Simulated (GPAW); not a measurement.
## AlP: optical spectrum from first principles

Wanted: where AlP starts to absorb, how strongly, and its refractive index. The cell comes from an older database entry, whose edges can differ from later determinations, mostly by under a per cent.

Calculated with GPAW 26.7.0; DFT, LDA, plane-wave PAW (GPAW data sets), scalar-relativistic, RPA, optical limit.

Most raw output is cut from this account.

The database entry behind the starting cell differs from later determinations by our own check (0.1 to 0.3 % short, probably kX units), so it need not match the best structure at ambient conditions.

## 1. Set-up

Symmetry: F-43m, No. 216, cubic system. The conventional cell has a = 5.451 Å, b = 5.451 Å, c = 5.451 Å, α = 90.00°, β = 90.00°, γ = 90.00°. Nearest to P lie 4 Al at 2.36 Å. Al has 4 P at 2.36 Å nearest. Farther neighbours are not listed.

## 2. Ground state

First the ground state: is it a metal or has it a gap?

This step: DFT, LDA, plane-wave PAW (GPAW data sets), scalar-relativistic, ground state (GPAW 26.7.0).

gs.py

```python
from ase import Atoms
from ase.dft.bandgap import bandgap
from gpaw import GPAW, PW, FermiDirac

atoms = Atoms(['P', 'Al'],
              cell=[[0.000000000000, 2.725500000000, 2.725500000000],
                    [2.725500000000, 0.000000000000, 2.725500000000],
                    [2.725500000000, 2.725500000000, 0.000000000000]],
              scaled_positions=[[0.750000000000, 0.750000000000, 0.750000000000],
                                [0.000000000000, 0.000000000000, 0.000000000000]],
              pbc=[True, True, True])
atoms.calc = GPAW(mode=PW(500), xc='LDA', kpts={'size': (7, 7, 7), 'gamma': True},
                  occupations=FermiDirac(0.05), maxiter=150, txt='gs.txt')
print('energy (eV)', atoms.get_potential_energy())
print('Fermi level (eV)', atoms.calc.get_fermi_level())
print('valence electrons', atoms.calc.get_number_of_electrons())
print('gap (eV)', bandgap(atoms.calc, output=None)[0])
print('direct gap (eV)', bandgap(atoms.calc, direct=True, output=None)[0])
atoms.calc.write('gs.gpw')
```

Launch:

```
$ OMP_NUM_THREADS=1 python gs.py
```

Run time: 2.7 s. Hardware: 1 thread of Arm Neoverse V2, shared host; peak memory 0.13 GiB.

Read-outs, printed or worked out from the files:

| Quantity | Value |
| --- | --- |
| energy | -11.39 eV |
| Fermi energy | 4.891 eV |
| gap on the k-mesh | 1.566 eV |
| direct gap on the mesh | 3.155 eV |
| electrons | 8 |

There is a gap, 1.57 eV on this mesh (points off the mesh can give less), so no carriers' term is needed.

## 3. Bands for the response

The response needs many more empty bands than the density does.

This step: DFT, LDA, plane-wave PAW (GPAW data sets), scalar-relativistic, bands at fixed density (GPAW 26.7.0).

nscf.py

```python
from ase.dft.bandgap import bandgap
from gpaw import GPAW, FermiDirac

calc = GPAW('gs.gpw').fixed_density(kpts={'size': (11, 11, 11), 'gamma': True}, nbands=31, convergence={'bands': 25},
                                    occupations=FermiDirac(0.001), txt='nscf.txt')
print('gap (eV)', bandgap(calc, output=None)[0])
print('direct gap (eV)', bandgap(calc, direct=True, output=None)[0])
print('top band over the Fermi level (eV)', min(calc.get_eigenvalues(kpt=k)[24] for k in range(len(calc.get_ibz_k_points()))) - calc.get_fermi_level())
calc.write('full.gpw', mode='all')
```

Launch:

```
$ OMP_NUM_THREADS=1 python nscf.py
```

Run time: 20 s. Hardware: 1 thread; peak memory 0.17 GiB.

Numbers from this step:

| Item | Value |
| --- | --- |
| gap on the k-mesh | 1.489 eV |

## 4. Dielectric function, RPA

Local fields let the induced charge screen the field inside the cell, which as a rule lowers ε, most along directions where the density is uneven.

This step: DFT, LDA, plane-wave PAW (GPAW data sets), scalar-relativistic, RPA, optical limit (GPAW 26.7.0).

df.py

```python
from gpaw.response.df import DielectricFunction

df = DielectricFunction('full.gpw', frequencies={'type': 'nonlinear', 'domega0': 0.03, 'omega2': 8},
                        ecut=50,
                        eta=0.15,
                        nbands=25,
                        txt='df.txt')
for direction in ['x']:
    df.get_dielectric_function(xc='RPA', direction=direction, filename=f'df_{direction}.csv')
```

Launch:

```
$ OMP_NUM_THREADS=1 python df.py
```

Wall time 3.2 s (1 thread); peak memory 0.21 GiB.

Read-outs, printed or worked out from the files:

```
electronic dielectric constant ε∞, mean over x, y and z (by symmetry where fewer were run) : 8.002
main peak of Im epsilon, first axis                                                        : 4.410 eV
```

Some rows of df_x.csv (energy; Re and Im without local fields; Re and Im with them):

```text
0.000000, 9.061095, 0.000000, 8.002287, 0.000000
0.429336, 9.128440, 0.047740, 8.058804, 0.040061
0.878195, 9.351766, 0.103993, 8.246173, 0.087229
1.347938, 9.787119, 0.179781, 8.611231, 0.150703
1.840057, 10.550791, 0.299249, 9.251170, 0.250707
2.356191, 11.914473, 0.532388, 10.393735, 0.446413
2.898142, 14.712157, 1.229502, 12.745520, 1.044478
3.467895, 20.624014, 6.994582, 17.564068, 6.062509
4.067647, 17.397520, 22.396229, 14.780569, 17.912354
4.699832, 1.603456, 20.714059, 2.200334, 16.997383
5.367152, -2.433365, 15.116564, -0.858404, 11.905709
6.072622, -5.425452, 7.749597, -4.237876, 6.772269
6.819608, -4.422902, 5.081131, -3.141442, 4.615608
7.611886, -4.008351, 4.228831, -2.713912, 4.026948
8.453705, -3.355720, 2.222639, -2.584803, 2.476794
9.349861, -2.843940, 1.718730, -2.168950, 2.335525
10.305790, -2.197149, 1.188177, -1.665103, 1.782747
11.327680, -1.417903, 0.651689, -1.272428, 0.948909
12.422601, -0.902404, 0.470180, -0.780009, 0.658107
13.598673, -0.471526, 0.310201, -0.395517, 0.396553
```

Values under the direct gap are tails of Lorentzian lines. Table of Im ε, E ∥ x by photon energy; read off at these points:

| photon energy (eV) | Im ε, E ∥ x |
| --- | --- |
| 0.00 | 0 |
| 0.50 | 0.0470 |
| 1.00 | 0.102 |
| 1.50 | 0.177 |
| 2.00 | 0.297 |
| 2.50 | 0.538 |
| 3.00 | 1.34 |
| 3.50 | 6.66 |
| 4.00 | 16.6 |
| 4.42 | 21.5 |
| 4.50 | 20.1 |
| 5.00 | 14.7 |
| 5.50 | 13.7 |
| 5.56 | 14.1 |
| 6.00 | 7.11 |
| 6.50 | 6.14 |
| 7.00 | 4.53 |
| 7.50 | 4.18 |
| 8.00 | 3.61 |
| 8.50 | 2.41 |
| 9.00 | 2.24 |
| 9.50 | 1.72 |
| 10.00 | 1.67 |
| 10.50 | 1.40 |
| 11.00 | 1.05 |
| 11.50 | 0.784 |
| 12.00 | 0.807 |
| 12.50 | 0.659 |
| 13.00 | 0.483 |
| 13.50 | 0.409 |

The Re ε, E ∥ x by photon energy:

| photon energy (eV) | Re ε, E ∥ x |
| --- | --- |
| 0.0 | 8.00 |
| 0.5 | 8.08 |
| 1.0 | 8.32 |
| 1.5 | 8.78 |
| 2.0 | 9.54 |
| 2.5 | 10.9 |
| 3.0 | 13.5 |
| 3.5 | 17.5 |
| 4.0 | 16.7 |
| 4.5 | 3.11 |
| 5.0 | -1.50 |
| 5.5 | -1.53 |
| 6.0 | -4.81 |
| 6.5 | -4.46 |
| 7.0 | -2.73 |
| 7.5 | -2.93 |
| 8.0 | -3.34 |
| 8.5 | -2.54 |
| 9.0 | -1.80 |
| 9.5 | -2.25 |
| 10.0 | -1.30 |
| 10.5 | -1.73 |
| 11.0 | -1.25 |
| 11.5 | -1.10 |
| 12.0 | -0.958 |
| 12.5 | -0.758 |
| 13.0 | -0.604 |
| 13.5 | -0.448 |

The refractive index n and extinction k by photon energy:

| photon energy (eV) | n | k |
| --- | --- | --- |
| 0.0 | 2.83 | 0 |
| 0.5 | 2.84 | 0.00826 |
| 1.0 | 2.88 | 0.0177 |
| 1.5 | 2.96 | 0.0298 |
| 2.0 | 3.09 | 0.0481 |
| 2.5 | 3.30 | 0.0816 |
| 3.0 | 3.67 | 0.182 |
| 3.5 | 4.26 | 0.782 |
| 4.0 | 4.48 | 1.85 |
| 4.5 | 3.42 | 2.93 |
| 5.0 | 2.57 | 2.85 |
| 5.5 | 2.48 | 2.77 |
| 6.0 | 1.37 | 2.59 |
| 6.5 | 1.25 | 2.45 |
| 7.0 | 1.13 | 2.00 |
| 7.5 | 1.04 | 2.00 |
| 8.0 | 0.888 | 2.03 |
| 8.5 | 0.693 | 1.74 |
| 9.0 | 0.733 | 1.53 |
| 9.5 | 0.539 | 1.59 |
| 10.0 | 0.640 | 1.31 |
| 10.5 | 0.498 | 1.41 |
| 11.0 | 0.438 | 1.20 |
| 11.5 | 0.354 | 1.11 |
| 12.0 | 0.384 | 1.05 |
| 12.5 | 0.351 | 0.939 |
| 13.0 | 0.291 | 0.830 |
| 13.5 | 0.281 | 0.726 |

The reflectivity at normal incidence, E ∥ x has structure finer than the step of the table below, so its rows give means over 0.5 eV, whole bins alone (the curve runs from 0 to 14.0 eV). Peaks (eV: height): 5.77: 59.2, 6.55: 55.6, 8.09: 55.8, 9.55: 56.9, 10.66: 55.1, 11.40: 54.6, 12.75: 52.2.

Table of reflectivity at normal incidence, E ∥ x by photon energy; means over each step:

| photon energy (eV) | reflectivity at normal incidence, E ∥ x (%) |
| --- | --- |
| 0.5 | 23.0 |
| 1.0 | 23.6 |
| 1.5 | 24.6 |
| 2.0 | 26.1 |
| 2.5 | 28.7 |
| 3.0 | 32.9 |
| 3.5 | 39.3 |
| 4.0 | 45.6 |
| 4.5 | 50.0 |
| 5.0 | 50.5 |
| 5.5 | 51.4 |
| 6.0 | 55.1 |
| 6.5 | 52.9 |
| 7.0 | 47.2 |
| 7.5 | 47.6 |
| 8.0 | 52.2 |
| 8.5 | 52.6 |
| 9.0 | 45.4 |
| 9.5 | 52.4 |
| 10.0 | 43.3 |
| 10.5 | 51.7 |
| 11.0 | 50.4 |
| 11.5 | 51.9 |
| 12.0 | 48.7 |
| 12.5 | 49.4 |
| 13.0 | 50.2 |
| 13.5 | 46.5 |

Values under the direct gap are tails of Lorentzian lines. Loss function −Im 1/ε at q → 0, E ∥ x against energy loss; read off at these points:

| energy loss (eV) | loss function −Im 1/ε at q → 0, E ∥ x |
| --- | --- |
| 0.0 | 0 |
| 0.5 | 7.2e-4 |
| 1.0 | 0.00147 |
| 1.5 | 0.00229 |
| 2.0 | 0.00326 |
| 2.5 | 0.00455 |
| 3.0 | 0.00730 |
| 3.5 | 0.0190 |
| 4.0 | 0.0299 |
| 4.5 | 0.0487 |
| 5.0 | 0.0675 |
| 5.5 | 0.0721 |
| 6.0 | 0.0967 |
| 6.5 | 0.107 |
| 7.0 | 0.162 |
| 7.5 | 0.161 |
| 8.0 | 0.149 |
| 8.5 | 0.197 |
| 9.0 | 0.271 |
| 9.5 | 0.214 |
| 10.0 | 0.374 |
| 10.5 | 0.283 |
| 11.0 | 0.393 |
| 11.5 | 0.430 |
| 12.0 | 0.514 |
| 12.5 | 0.653 |
| 13.0 | 0.808 |
| 13.5 | 1.11 |

Optical constants at common wavelengths, from n + ik = √ε:

| wavelength (nm) | n | k | R (%) | 1/α |
| --- | --- | --- | --- | --- |
| 1550 | 2.86 | 0.014 | 23.3 | 9.0 µm |
| 1064 | 2.91 | 0.021 | 23.8 | 4.0 µm |
| 800 | 2.97 | 0.031 | 24.7 | 2.0 µm |
| 633 | 3.08 | 0.046 | 26.0 | 1.1 µm |
| 532 | 3.21 | 0.067 | 27.6 | 629 nm |
| 405 | 3.74 | 0.211 | 33.5 | 153 nm |
| 308 | 4.44 | 1.939 | 46.8 | 13 nm |

Below the direct gap, k and the depth come from the tails of the Lorentzian lines, not from transitions.

Rows near the edge hang on the gap, which this functional as a rule makes too small, and phonon-assisted absorption is left out.

## 5. Summary of results

| Item | Value |
| --- | --- |
| electronic dielectric constant ε∞, mean over x, y and z (by symmetry where fewer were run) (RPA) | 8.00 |
| main peak of Im epsilon, first axis | 4.41 eV |

At this level (LDA, RPA) AlP has ε∞ = 8.00 and n = 2.86 at 1550 nm, and Im ε peaks at 4.4 eV. On the mesh the gap is 1.49 eV and the least direct gap 3.16 eV, so on this mesh the band edges lie at different points. Local fields change the static value along x from 9.06 to 8.00 (-12 %). Distinct maxima of Im ε, read by a parabola through the highest points, lie at 4.41 eV (22) and 5.56 eV (14). Excitons and phonon-assisted transitions are missing; LDA gaps are as a rule too small, which pulls the onset down and ε∞ up. The sum runs over mesh points, so small or evenly spaced maxima can still be ripples of the mesh.

[Machine, clock and banner lines and Python warnings are left out of the logs.]

[Logs are printed without paths, hosts, clocks, repeated set-up lines and the standing remarks that a program may print on its own settings, such as how far it seeks lower states.]

[Hosts, paths, dates, database ids (printed as entryN), source tags and the programs' standing remarks are cut or masked in the printed files.]
